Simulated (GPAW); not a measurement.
Computed Ag L₃ edges (GPAW, LDA, excited-electron core hole (neutral cell), supercells with 5.5 to 6.6 Å between holes, Gaussian full width 2.4 eV up to 4 eV, rising linearly to 3.5 eV at 25 eV) of these absorbers are given in random order:
A. AgO (I4_1/a): 2 O at 2.17 Å (linear, site symmetry -1)
B. AgO (C2/c): 2 O at 2.04 Å and 2 O at 2.36 Å (distorted square planar, site symmetry -1)

Energy from each zero; mean of 1 over the first 20 eV.

| E (eV) | spectrum 1 | spectrum 2 |
| --- | --- | --- |
| -2.00 | 0.02 | 0.04 |
| -1.25 | 0.07 | 0.17 |
| -0.50 | 0.19 | 0.38 |
| 0.25 | 0.35 | 0.52 |
| 1.00 | 0.49 | 0.48 |
| 1.75 | 0.56 | 0.40 |
| 2.50 | 0.54 | 0.44 |
| 3.25 | 0.48 | 0.55 |
| 4.00 | 0.44 | 0.66 |
| 4.75 | 0.46 | 0.74 |
| 5.50 | 0.52 | 0.82 |
| 6.25 | 0.59 | 0.86 |
| 7.00 | 0.66 | 0.83 |
| 7.75 | 0.69 | 0.78 |
| 8.50 | 0.70 | 0.75 |
| 9.25 | 0.72 | 0.76 |
| 10.00 | 0.74 | 0.80 |
| 10.75 | 0.78 | 0.80 |
| 11.50 | 0.84 | 0.81 |
| 12.25 | 0.92 | 0.85 |
| 13.00 | 1.02 | 0.93 |
| 13.75 | 1.14 | 1.03 |
| 14.50 | 1.33 | 1.15 |
| 15.25 | 1.56 | 1.30 |
| 16.00 | 1.81 | 1.48 |
| 16.75 | 1.98 | 1.65 |
| 17.50 | 2.05 | 1.81 |
| 18.25 | 2.02 | 1.93 |
| 19.00 | 1.90 | 2.00 |
| 19.75 | 1.73 | 2.03 |
| 20.50 | 1.58 | 2.04 |
| 21.25 | 1.51 | 2.05 |
| 22.00 | 1.50 | 2.05 |
| 22.75 | 1.50 | 2.01 |
| 23.50 | 1.49 | 1.93 |
| 24.25 | 1.47 | 1.82 |
| 25.00 | 1.45 | 1.73 |
| 25.75 | 1.46 | 1.66 |
| 26.50 | 1.49 | 1.62 |
| 27.25 | 1.49 | 1.60 |
| 28.00 | 1.47 | 1.59 |
| 28.75 | 1.42 | 1.58 |
| 29.50 | 1.38 | 1.57 |
| 30.25 | 1.37 | 1.57 |
| 31.00 | 1.41 | 1.60 |
| 31.75 | 1.49 | 1.67 |

**Question.** Which spectrum belongs to which crystal?

Spectrum 1 is A (maxima 2.0 eV (0.57), 17.6 eV (2.05) and 27.0 eV (1.49) above its zero). Spectrum 2 is B (maxima 0.4 eV (0.53), 6.4 eV (0.86) and 21.4 eV (2.05) above its zero). After the best relative shift (up to 4 eV allowed) the shapes differ by 16 % r.m.s. (of the curve's own r.m.s. level). Between 0 and 30 eV on the axis shown, they part most near 21.6 eV, where AgO (C2/c) is higher by 0.6.

Only the L₃ part is meant: spin–orbit coupling of the core level isn't computed and the L₂ copy isn't added. The script folds with a Gaussian, whereas the core hole's own line is a Lorentzian, so the onset is too steep and the first peak too high. Lifetime broadening is put in by hand, and intensities beyond about 20 eV depend on it. Meshes are coarse enough for small ripples in AgO (C2/c). No gap over 0.35 eV is found on the unit cell's mesh (right for a metal, a fault of the functional for a small-gap or correlated insulator) in AgO (I4_1/a) and AgO (C2/c). Some cells keep the holes under 6.5 Å apart, so shapes are probably not fully converged. AgO (I4_1/a) has several inequivalent sites of the absorber; only the listed one is shown, while a measurement adds them all. The structures are entries of the Crystallography Open Database, used as given.

Measured cost of this study's runs, whether or not they are used above (GPAW, LDA, AgO, cutoff 500 eV), on shared hosts:

| run | atoms | k-mesh | spectrum's k-mesh | empty bands | core hole | hardware | runs | wall time |
| --- | --- | --- | --- | --- | --- | --- | --- | --- |
| SCF | 4 | 8×8×5 | – | – | – | 2 MPI ranks of Arm Neoverse V1 | 1 | 63 s |
| SCF | 12 | 3×4×4 | – | – | – | 2 MPI ranks of Arm Neoverse V1 | 2 | 1.8 min each |
| core-level spectrum | 12 | 3×4×4 | 3×4×4 | 98 | XCH | 2 MPI ranks of Arm Neoverse V1 | 1 | 6.2 min |
| SCF | 12 | 3×3×3 | – | – | – | 2 MPI ranks of Arm Neoverse V1 | 2 | 62 to 67 s each |
| SCF | 16 | 3×3×3 | – | – | – | 4 MPI ranks of Arm Neoverse V2 | 1 | 69 s |
| SCF | 16 | 4×4×4 | – | – | – | 4 MPI ranks of Arm Neoverse V2 | 1 | 2.5 min |
| core-level spectrum | 16 | 4×4×4 | 4×4×4 | 129 | XCH | 4 MPI ranks of Arm Neoverse V2 | 1 | 8.3 min |

[Hosts, paths, dates, database ids (printed as entryN), source tags and the programs' standing remarks are cut or masked in the printed files.]
